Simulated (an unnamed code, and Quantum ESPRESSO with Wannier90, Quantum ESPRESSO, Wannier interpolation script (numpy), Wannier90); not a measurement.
## Do two codes agree on the Hall response of HfPd?

Aim: run one cell of HfPd through two programs and see how far the Hall conductivities agree.

Method: PBE, plane waves, spinors with spin–orbit coupling; Wannier interpolation on the unnamed code's states, and Quantum ESPRESSO with Wannier90.

Report form: the programs' logs are mostly left out.

In doubt: a PseudoDojo file used here is known to give poor structures and forces (steps 5, 6, 7, 8, 9), which bears on pressures, cells, forces and phonons.

## (1) The structure

It takes space group Pm-3m (No. 221, cubic). Conventional cell: a = 3.306 Å, b = 3.306 Å, c = 3.306 Å, α = 90.00°, β = 90.00°, γ = 90.00°. Nearest to Hf lie 8 Pd at 2.86 Å. Nearest to Pd lie 8 Hf at 2.86 Å. Farther neighbours are not listed.

The cell is taken from the Materials Project. The cell comes from a database of computed structures and need not be a phase that has been made.

## (2) SCF on spinors, the unnamed code

A spin Hall current needs spin–orbit coupling here, so the states are spinors from the start. The run fixes the density and the energy scale for the windows of the Wannier step. A path through the zone is solved too, as a test for the model.

File input.yaml:

```yaml
crystal:
  lattice:
    - [3.30558441, 0.0, 0.0]
    - [0.0, 3.30558441, 0.0]
    - [0.0, 0.0, 3.30558441]
  atoms:
    - { symbol: Hf, position: [0.0, 0.0, 0.0] }
    - { symbol: Pd, position: [0.5, 0.5, 0.5] }
kpoints:
  mp_grid: { grid: [6, 6, 6] }
  band_path:
    path:
      - [0.0, 0.0, 0.0]
      - [0.0, 0.5, 0.0]
      - [0.5, 0.5, 0.0]
      - [0.0, 0.0, 0.0]
      - [0.5, 0.5, 0.5]
      - [0.0, 0.5, 0.0]
    npoints: 15
scf:
  occupations: { method: fermi_dirac, width: 0.05 }
  n_extra_bands: 24
  max_iter: 120
hamiltonian:
  xc: pbe
magnetization:
  noncollinear: true
  spin_orbit: true
output:
  write_bands: true
  eigenvalues: true
checkpoint:
  write: ck
```

On the command line:

```sh
> dft run input.yaml --threads 2 --pin off --max-ram 6144MiB --backend cpu --events-out ev --progress --plain --runs-dir out
```

Run time: 15 s. Hardware: 2 threads of Arm Neoverse V2, shared host; peak memory 0.51 GiB; 30 s of CPU time.

Read from the output:

- Fermi energy: 21.16 eV

The run, held to time reversal, converged; its Fermi energy lies at 21.16 eV on this program's zero.

## (3) Overlaps and projections

The dense sums are done on a tight-binding model made from this coarse mesh. The frozen window covers the Fermi energy, where the model has to be best; the outer window reaches high to give the trial orbitals states to project on.

Trial orbitals: Hf 6s, Hf 6p, Hf 5d, Pd 5s, Pd 5p and Pd 4d (36 spinor functions). The windows are counted from the Fermi energy of the run before: outer to 36.1 eV above it, frozen to 3.0 eV.

input.yaml, the sections that differ from step 2:

```yaml
kpoints:
  mp_grid: { grid: [6, 6, 6] }
checkpoint:
  read: ck
output:
  wannier:
    kmesh: [4, 4, 4]
    projections:
      - { species: Hf, l: s, shell: 6 }
      - { species: Hf, l: p, shell: 6 }
      - { species: Hf, l: d, shell: 5 }
      - { species: Pd, l: s, shell: 5 }
      - { species: Pd, l: p, shell: 5 }
      - { species: Pd, l: d, shell: 4 }
    seedname: w
    disentanglement: { window: [12.97, 57.3], frozen_window: [12.97, 24.16] }
# crystal, scf, hamiltonian, magnetization: as in step 2
```

Run time: 27 s. Hardware: 2 threads; peak memory 0.75 GiB.

The run warns that some states missed the solver's threshold; the test on the path below shows whether that reached the model.

The run wrote the overlaps, projections and energies for the next step.

## (4) Sums over the zone

Now the model is summed over the zone. Several meshes show the convergence; the finer ones use the symmetry of the state to skip equivalent points.

A script picks the subspace from the projections, lowers the spread by a short descent, and takes spin and orbital operators from the orthonormalised projections. Pairs of states closer than 0.02 eV are damped in the spin and orbital sums (the key broadening serves the optics alone). Meshes are rounded to multiples of the Wannier mesh, and the results are averaged over the point group, which imposes its zeros and equalities. The tops of the windows are set anew from the energies on the Wannier mesh. 

File berry.in:

```
seed = w
model = projections
fermi_energy = 21.16238
temperature = 300
threads = 2
electrons = 14
meshes = 24 24 24  52 52 52  76 76 76
reduce_mesh = true
outer_window = 12.97 55.74
frozen_window = 12.97 24.16
subspace_iterations = 15
spread_steps = 150
start = atomic
broadening = 0.1
bands_file = bands.tsv
path = 0 0 0  0 0.5 0  0.5 0.5 0  0 0 0  0.5 0.5 0.5  0 0.5 0
check_window = 1.5
```

On the command line:

```sh
> python berry.py berry.in
```

Elapsed: 49 s, on 2 threads; peak memory 0.36 GiB; 91 s of CPU time.

Counting electrons on the dense mesh moves the Fermi energy by +20 meV from the typed one; the mesh and smearing of the self-consistent run and the miss of the model all enter. All sums of the script use the moved value.

The model follows the run's bands within 1.5 eV of the Fermi energy to 29 meV r.m.s. and 116 meV at worst, inside the 50 and 400 meV that were set as limits.

On the meshes from coarse to fine the spin Hall component z:xy at 300 K reads 347, 335 and 340 (hbar/e) S/cm. The last step changes it by about 1 %, so at the Fermi energy the sum has settled for this model.

T = 300 K, mesh [76, 76, 76]. Table of spin Hall conductivity, z:xy = x:yz = y:zx by shift of the Fermi energy, zero at the neutral filling:

```tsv
shift of the Fermi energy (eV)	spin Hall conductivity, z:xy = x:yz = y:zx ((hbar/e) S/cm)
-1.50	990
-1.35	702
-1.20	428
-1.05	299
-0.95	268
-0.80	275
-0.65	323
-0.50	379
-0.35	403
-0.20	402
-0.05	365
0.00	340
0.05	315
0.20	208
0.35	82.1
0.50	-123
0.65	-458
0.80	-589
0.95	-567
1.05	-465
1.20	-460
1.35	-630
1.50	-808
```

## (5) SCF on spinors, Quantum ESPRESSO

The second program starts from the same cell.

File scf.in:

```
&control
  calculation = 'scf', prefix = 'w', outdir = './tmp', pseudo_dir = './pseudo'
/
&system
  ibrav = 0, nat = 2, ntyp = 2
  ecutwfc = 70
  occupations = 'smearing', smearing = 'fd', degauss = 0.003675
  nbnd = 55
  noncolin = .true., lspinorb = .true.
/
&electrons
  conv_thr = 1e-09, mixing_beta = 0.4, mixing_mode = 'plain', electron_maxstep = 100
/
CELL_PARAMETERS angstrom
 3.30558441 0.00000000 0.00000000
 0.00000000 3.30558441 0.00000000
 0.00000000 0.00000000 3.30558441
ATOMIC_SPECIES
 Hf 1.0 Hf.upf
 Pd 1.0 Pd.upf
ATOMIC_POSITIONS crystal
 Hf 0.00000000 0.00000000 0.00000000
 Pd 0.50000000 0.50000000 0.50000000
K_POINTS automatic
 6 6 6 0 0 0
```

On the command line:

```sh
> OMP_NUM_THREADS=1 mpirun -n 2 pw.x -nk 2 -in scf.in > scf.out
```

Read from the output:

| Item | Value |
| --- | --- |
| Fermi energy | 17.90 eV |

The run, held to time reversal, converged; its Fermi energy lies at 17.90 eV on this program's zero.

## (6) States on the Wannier mesh

This interface needs every point of a uniform mesh, without symmetry, and many empty states for the outer window.

File nscf.in:

```
&control
  calculation = 'nscf', prefix = 'w', outdir = './tmp', pseudo_dir = './pseudo', verbosity = 'low'
/
&system
  ibrav = 0, nat = 2, ntyp = 2
  ecutwfc = 70
  occupations = 'smearing', smearing = 'fd', degauss = 0.003675
  nbnd = 90
  noncolin = .true., lspinorb = .true.
  nosym = .true., noinv = .true.
/
&electrons
  conv_thr = 1e-09, mixing_beta = 0.4, mixing_mode = 'plain', electron_maxstep = 100, diago_full_acc = .true.
/
CELL_PARAMETERS angstrom
 3.30558441 0.00000000 0.00000000
 0.00000000 3.30558441 0.00000000
 0.00000000 0.00000000 3.30558441
ATOMIC_SPECIES
 Hf 1.0 Hf.upf
 Pd 1.0 Pd.upf
ATOMIC_POSITIONS crystal
 Hf 0.00000000 0.00000000 0.00000000
 Pd 0.50000000 0.50000000 0.50000000
K_POINTS crystal
64
 0.0000000000 0.0000000000 0.0000000000 0.01562500
 0.0000000000 0.0000000000 0.2500000000 0.01562500
 0.0000000000 0.0000000000 0.5000000000 0.01562500
 ... (the rest of the uniform mesh)
```

On the command line:

```sh
> OMP_NUM_THREADS=1 mpirun -n 2 pw.x -nk 2 -in nscf.in > nscf.out
```

## (7) The interface to Wannier90

Overlaps between neighbouring points give spreads and the position operator; the spin matrices serve the spin current.

File pw2wan.in:

```
&inputpp
  outdir = './tmp', prefix = 'w', seedname = 'w'
  write_mmn = .true., write_amn = .true., write_spn = .true., spn_formatted = .true.
/
```

On the command line:

```sh
> OMP_NUM_THREADS=1 mpirun -n 2 pw2wannier90.x -in pw2wan.in > pw2wannier90.out
```

## (8) Subspace and localisation

Wannier90 first disentangles the subspace, then fixes the gauge.

File w.win:

```
num_wann = 36
num_bands = 74
exclude_bands = 1-16
dis_win_max = 56.3
dis_froz_max = 20.9
dis_num_iter = 200
dis_conv_tol = 1e-7
dis_mix_ratio = 0.8
num_iter = 200
conv_tol = 1e-6
conv_window = 4
num_print_cycles = 50
guiding_centres = true
spinors = true
spn_formatted = true
write_u_matrices = true
begin projections
f=0.000000,0.000000,0.000000:s;p;d
f=0.500000,0.500000,0.500000:s;p;d
end projections
begin unit_cell_cart
ang
 3.30558441 0.00000000 0.00000000
 0.00000000 3.30558441 0.00000000
 0.00000000 0.00000000 3.30558441
end unit_cell_cart
begin atoms_frac
Hf 0.00000000 0.00000000 0.00000000
Pd 0.50000000 0.50000000 0.50000000
end atoms_frac
mp_grid = 4 4 4
begin kpoints
 0.0000000000 0.0000000000 0.0000000000
 0.0000000000 0.0000000000 0.2500000000
 0.0000000000 0.0000000000 0.5000000000
 ... (the rest of the uniform mesh)
end kpoints
```

On the command line:

```sh
> OMP_NUM_THREADS=1 mpirun -n 2 wannier90.x w > wannier90.out
```

Read from the output:

```yaml
gauge_invariant_spread: 32.05 Å²
diagonal_spread: 0.002119 Å²
off_diagonal_spread: 6.652 Å²
total_spread: 38.71 Å²
```

Interpolated by postw90 (geninterp) along a path through the zone, the model misses the run's bands near the Fermi energy by 19 meV r.m.s. (88 meV at most).

## (9) Berry-phase sums

The same sums are made on Wannier90's model.

A script takes Wannier90's subspace and gauge as they are, with no iterations of its own, and reads the exact spin matrices. Pairs of states closer than 0.02 eV are damped in the spin and orbital sums (the key broadening serves the optics alone). Meshes are rounded to multiples of the Wannier mesh, and the results are averaged over the point group, which imposes its zeros and equalities. 

File berry.in:

```
seed = w
model = wannier90
reduce_mesh = true
fermi_energy = 17.89669
temperature = 300
threads = 2
electrons = 14
meshes = 24 24 24  52 52 52  76 76 76
outer_window = 9.65 56.3
frozen_window = 9.65 20.9
broadening = 0.2
```

On the command line:

```sh
> python berry.py berry.in
```

The job ended after 44 s (2 threads; peak memory 0.35 GiB).

The model follows the run's bands within 1.5 eV of the Fermi energy to 19 meV r.m.s. and 88 meV at worst, inside the 50 and 400 meV that were set as limits.

On the meshes from coarse to fine the spin Hall component z:xy at 300 K reads 389, 360 and 360 (hbar/e) S/cm. The last step changes it by under 1 %, so at the Fermi energy the sum has settled for this model.

## (10) Side by side

Potentials: PAW in the unnamed code, norm-conserving in Quantum ESPRESSO. Cutoffs 420 and 952.4 eV, self-consistent meshes 6×6×6 and 6×6×6, smearing 0.05 and 0.05 eV.

```tsv
quantity	unnamed code	Quantum ESPRESSO
spin Hall conductivity ((hbar/e) S/cm)	340	360
miss along the path near the Fermi energy, r.m.s. (eV)	0.02928	0.019
```

The runs together, line z:xy. Table of spin Hall conductivity, z:xy by shift of the Fermi energy, zero at the neutral filling; values in (hbar/e) S/cm:

```tsv
shift of the Fermi energy (eV)	unnamed code	Quantum ESPRESSO
-1.50	990	901
-1.40	862	939
-1.30	568	683
-1.20	428	491
-1.10	330	380
-1.00	280	314
-0.90	265	292
-0.80	275	304
-0.65	323	358
-0.55	363	400
-0.45	392	432
-0.35	403	453
-0.25	404	462
-0.15	395	446
-0.05	365	394
0.00	340	360
0.05	315	316
0.15	245	232
0.25	168	154
0.35	82.1	80
0.45	-33.2	0
0.55	-248	-116
0.65	-458	-350
0.80	-589	-580
0.90	-594	-562
1.00	-520	-518
1.10	-420	-439
1.20	-460	-387
1.30	-585	-465
1.40	-676	-583
1.50	-808	-686
```

## (11) A check by hand

The volume an atom is 18.06 Å³, and its cube root, d = 2.62 Å, serves as a length scale. One conductance quantum over that length gives (e²/h)/d = 3.874×10⁻⁵ S / 2.62×10⁻⁸ cm = 1479 S/cm. The computed 360 (ħ/e) × S/cm is 0.24 of that. For a sample with a resistivity of 50 μΩ cm (σ = 2×10⁴ S/cm, a value assumed for the example) the spin Hall angle, θ = (2e/ħ) σ_s/σ, would be 2 × 360/20000 = 3.6 %; authors who leave out the factor 2 quote half of that.

## (12) Summary of results

| Item | Value |
| --- | --- |
| spin Hall conductivity, the unnamed code | 340 (hbar/e) S/cm |
| spin Hall conductivity, Quantum ESPRESSO | 360 (hbar/e) S/cm |

The spin Hall conductivities, 340 and 360, differ by 5.6 % of the larger. Along the transition series the intrinsic spin Hall conductivity tends to be negative up to about seven s and d electrons an atom and positive beyond, following the sign of L·S. This crystal has 7, near the change of sign. Over the scan the two curves (z:xy) lie furthest apart at a shift of 0.60 eV (-369 against -210), which is 16 % of the larger curve's peak. Both models are summed by one script on like meshes, so this tests the states and the Wannier functions, not the sum. The spin operators differ too: projected for the unnamed code, exact for Quantum ESPRESSO. postw90, at 0 K, on coarse meshes and at the typed Fermi energy, gives a spin Hall component z:xy of 576 on 12×12×12; sums at 0 K on such meshes scatter, so these are rough checks. Only the intrinsic part is computed; wherever there are carriers, scattering adds side-jump and skew parts of either sign. The cell comes from a database of computed structures and need not be a phase that has been made.

[Logs and program files are shortened in this print: banners, set-up blocks, solver, clock and traceback lines can be left out without a mark of their own.]

[Logs are printed without paths, hosts, clocks, repeated set-up lines and the standing remarks that a program may print on its own settings, such as how far it seeks lower states.]

[Hosts, paths, dates, database ids (printed as entryN), source tags and the programs' standing remarks are cut or masked in the printed files.]

[Where a cell is said to come from a database of computed structures, the database is the Materials Project.]

[Lattice constants of own cells that a recipe calls measured were typed without a cited source.]

[This study's Quantum ESPRESSO runs used version 7.5.]
